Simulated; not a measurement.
# EuZn2Ge2: which magnetic order is lowest, part 2 of 2

Does EuZn2Ge2 prefer parallel or opposed moments?

Plane-wave spin-polarised DFT; first run at LDA with U = 6 eV on Eu f; each input names its own settings.

So far. Step 2 (Start 1: ferro +): The run ends ferromagnetic, with moments up to 6.93 μB. Step 3 (Order 2, typed as antiferro q=(0,0,1/2) +−): The run ends antiferromagnetic, with moments up to 6.93 μB, 0.871 meV an atom above the first run in free energy.

In doubt: couplings from runs with rigid moments are approximate, which bears on exchange couplings and what follows from them.

## (4) Order 3, typed as antiferro q=(1/2,1/2,1/2) +−

Level of this step: LDA with U = 6 eV on Eu f; plane-wave spin-polarised DFT, collinear, default PAW files, self-consistent single point.

A self-consistent run from these starting moments shows which magnetic state they lead to.

This order needs a doubled cell of 10 atoms.

This run holds the same structure in another cell (a 6.114 → 12.228 Å, b 6.114 → 10.610 Å, c 12.228 → 4.298 Å, α 138.8 → 90.0°, β 138.8 → 69.4°, γ 59.6 → 29.8°).

File input.yaml:

```yaml
crystal:
  lattice:
    - [-4.2984625098, 4.2984625098, 10.6103614794]
    - [0.0, 0.0, 10.6103614794]
    - [0.0, 4.2984625098, 0.0]
  atoms:
    - { symbol: Eu, position: [0.0, 0.0, 0.0], spin: 7.0 }
    - { symbol: Eu, position: [0.5, 0.0, 0.0], spin: -7.0 }
    - { symbol: Zn, position: [0.5, 0.75, 0.5] }
    - { symbol: Zn, position: [0.0, 0.75, 0.5] }
    - { symbol: Zn, position: [0.0, 0.25, 0.5] }
    - { symbol: Zn, position: [0.5, 0.25, 0.5] }
    - { symbol: Ge, position: [0.0, 0.61866134, 0.0] }
    - { symbol: Ge, position: [0.5, 0.61866134, 0.0] }
    - { symbol: Ge, position: [0.0, 0.38133866, 0.0] }
    - { symbol: Ge, position: [0.5, 0.38133866, 0.0] }
magnetization:
  spin_polarized: true
kpoints:
  mp_grid: { grid: [6, 12, 12] }
hamiltonian:
  xc: lda
  hubbard:
    sites: [{ species: Eu, l: f, u_eff: 6.0 }]
    projectors: ortho-atomic
scf:
  occupations: { method: fermi_dirac, width: 0.05 }
  lower_state_search: "off"
checkpoint:
  write: ground.run
  compress: false
  write_wavefunctions: false
  write_every: 100000
```

On the command line:

```sh
$ dft run input.yaml --threads 4 --pin off --max-ram 8192MiB --backend cpu --events-out ev --progress --plain --runs-dir out
```

Numbers of over 12 decimals in the logs are rounded to 6 here.

What it wrote:

```text
[...]
Crystal: 10 atoms, lattice volume = 196.045 Å³
Basis set: ecut = 420 eV, 3811 PW (Γ), FFT grids on a1−a2−a3, a2, a3
Bands: 92, of which v1, the nominal top of the filled ones, is band 69 counted from 1 (68 counted from 0)
Symmetry: 16 space group operations
[...]
k-points: 100 of 864
[...]
Starting moments: Σ|m| = 14 μB on 2 of 10 sites
[...]
Free energy (F): -46982.755902 eV
[...]
Internal energy: -46982.727618 eV  (E = F + TS)
E sigma→0 (E₀):  -46982.741760 eV
Entropy (-TS):   -0.028284 eV (-2.828 meV/atom)
Fermi energy:    11.527470 eV
[...]
Occupation matrices written to <dir>
[key lines of the parts left out:]
SCF converged after 18 iterations
Magnetization: 0.0000 μB (69.0000 up, 69.0000 down)
```

It took 57 s on 4 threads of Intel Xeon Platinum 8488C (Sapphire Rapids), shared host; peak memory 2.8 GiB.

Site moment by atom:

```tsv
atom	site moment (μB)
Eu1	6.93
Eu2	-6.93
Zn3	0.00
Zn4	0.00
Zn5	0.00
Zn6	0.00
Ge7	0.01
Ge8	-0.01
Ge9	0.01
Ge10	-0.01
```

The run ends antiferromagnetic, with moments up to 6.93 μB, 0.108 meV an atom above the first run in free energy.

## (5) Run 4 (antiferro q=(0,1/2,0) +−)

A self-consistent run from these starting moments shows which magnetic state they lead to.

This order needs a doubled cell of 10 atoms.

This run holds the same structure in another cell (a 12.228 → 6.114 Å, b 10.610 → 12.228 Å, c 4.298 → 6.114 Å, α 90.0 → 138.8°, β 69.4 → 138.8°, γ 29.8 → 59.6°).

input.yaml, the sections that differ from step 4:

```yaml
crystal:
  lattice:
    - [-2.1492312549, 2.1492312549, 5.3051807397]
    - [4.2984625098, -4.2984625098, 10.6103614794]
    - [2.1492312549, 2.1492312549, -5.3051807397]
  atoms:
    - { symbol: Eu, position: [0.0, 0.0, 0.0], spin: 7.0 }
    - { symbol: Eu, position: [0.0, 0.5, 0.0], spin: -7.0 }
    - { symbol: Zn, position: [0.25, 0.375, 0.5] }
    - { symbol: Zn, position: [0.25, 0.875, 0.5] }
    - { symbol: Zn, position: [0.75, 0.125, 0.5] }
    - { symbol: Zn, position: [0.75, 0.625, 0.5] }
    - { symbol: Ge, position: [0.61866134, 0.30933067, 0.0] }
    - { symbol: Ge, position: [0.61866134, 0.80933067, 0.0] }
    - { symbol: Ge, position: [0.38133866, 0.19066933, 0.0] }
    - { symbol: Ge, position: [0.38133866, 0.69066933, 0.0] }
kpoints:
  mp_grid: { grid: [12, 6, 12] }
# magnetization, hamiltonian, scf, checkpoint: as in step 4
```

What it wrote:

```text
[...]
Crystal: 10 atoms, lattice volume = 196.045 Å³
Basis set: ecut = 420 eV, 3829 PW (Γ), FFT grids on a1+a3, a2+2a3, a3
Bands: 92, of which v1, the nominal top of the filled ones, is band 69 counted from 1 (68 counted from 0)
Symmetry: 4 space group operations
[...]
k-points: 242 of 864
[...]
Starting moments: Σ|m| = 14 μB on 2 of 10 sites
[...]
Free energy (F): -46982.752325 eV
[...]
Internal energy: -46982.723541 eV  (E = F + TS)
E sigma→0 (E₀):  -46982.737933 eV
Entropy (-TS):   -0.028785 eV (-2.878 meV/atom)
Fermi energy:    11.538280 eV
[...]
Occupation matrices written to <dir>
[key lines of the parts left out:]
SCF converged after 18 iterations
Magnetization: 0.0000 μB (69.0000 up, 69.0000 down)
```

It took 2.2 min on 4 threads; peak memory 5.8 GiB; 8.7 min of CPU time.

The run ends antiferromagnetic, with moments up to 6.93 μB, 0.466 meV an atom above the first run in free energy.

## (6) The states side by side

Lowest of the starts tried; no proof of the ground state. Ranking, by row:

```tsv
typed order	final state	order kept	energy over the lowest (meV an atom)	energy (meV a magnetic atom)	largest moment (μB)	net moment (μB a cell)	atoms
ferro +	ferromagnetic	yes	0	0	6.934	7.071	5
antiferro q=(1/2,1/2,1/2) +-	antiferromagnetic	yes	0.108	0.541	6.934	0	10
antiferro q=(0,1/2,0) +-	antiferromagnetic	yes	0.466	2.329	6.931	0	10
antiferro q=(0,0,1/2) +-	antiferromagnetic	yes	0.871	4.356	6.926	0	10
```

## (7) Check by the couplings

Couplings from a run on the lowest state (rigid moments), for some of the shells:

```tsv
pair	distance (Å)	mean J (meV)	range within the shell (meV)
Eu–Eu	4.30	0.381	0
Eu–Eu	6.08	-0.0863	0
Eu–Eu	6.11	0.0275	0
Eu–Eu	8.60	0.0227	0
Eu–Eu	8.62	0.00852	0
Eu–Eu	9.61	-0.0108	0
Eu–Eu	10.55	-0.0580	0
```

With E = −Σ J e·e over ordered pairs, summed pair by pair out to 10.61 Å, the orders cost (meV a magnetic atom):

```tsv
typed order	self-consistent	from the couplings
ferro +	0.0	0.0
antiferro q=(1/2,1/2,1/2) +-	0.5	-0.2
antiferro q=(0,1/2,0) +-	2.3	1.1
antiferro q=(0,0,1/2) +-	4.4	2.8
```

## (8) Outcome

```yaml
lowest_state_found: ferromagnetic (typed ferro +)
largest_site_moment_in_that_state: 6.93 μB
net_moment_a_cell_in_that_state: 7.07 μB
next_state: antiferromagnetic, 0.541 meV a magnetic atom higher
```

What this shows: Of the runs that finished, the ferromagnetic state from the start «ferro +» lies lowest, with moments up to 6.93 μB, 0.54 meV a magnetic atom below the next, an antiferromagnetic state. The two lowest states lie so close that the mesh, the functional or spin–orbit coupling could swap them. The moments on Eu change by no more than 1 % between the orders, so they keep their size. The couplings rank the orders otherwise than the self-consistent runs; why was not tested.

**Limits.** Only free energies at a smearing of 0.05 eV are compared; with states at the Fermi level the differences shift at zero width. Only the starts of this study were tried, which is no proof of the ground state: further patterns and wavevectors are not in the ranking. The cell is a computed entry of a database, at its computed volume; whether it is the phase that this substance takes at low temperature was not checked, so the results belong to this structure alone. The program's own search for lower states was off in the run that this rests on. The 4f shell is half filled, so it carries no orbital moment to first order.

[Logs and program files are shortened in this print: banners, set-up blocks, solver, clock and traceback lines can be left out without a mark of their own.]

[Logs are printed without paths, hosts, clocks, repeated set-up lines and the standing remarks that a program may print on its own settings, such as how far it seeks lower states.]

[Hosts, paths, dates, database ids (printed as entryN), source tags and the programs' standing remarks are cut or masked in the printed files.]

[Where a cell is said to come from a database of computed structures, the database is the Materials Project.]
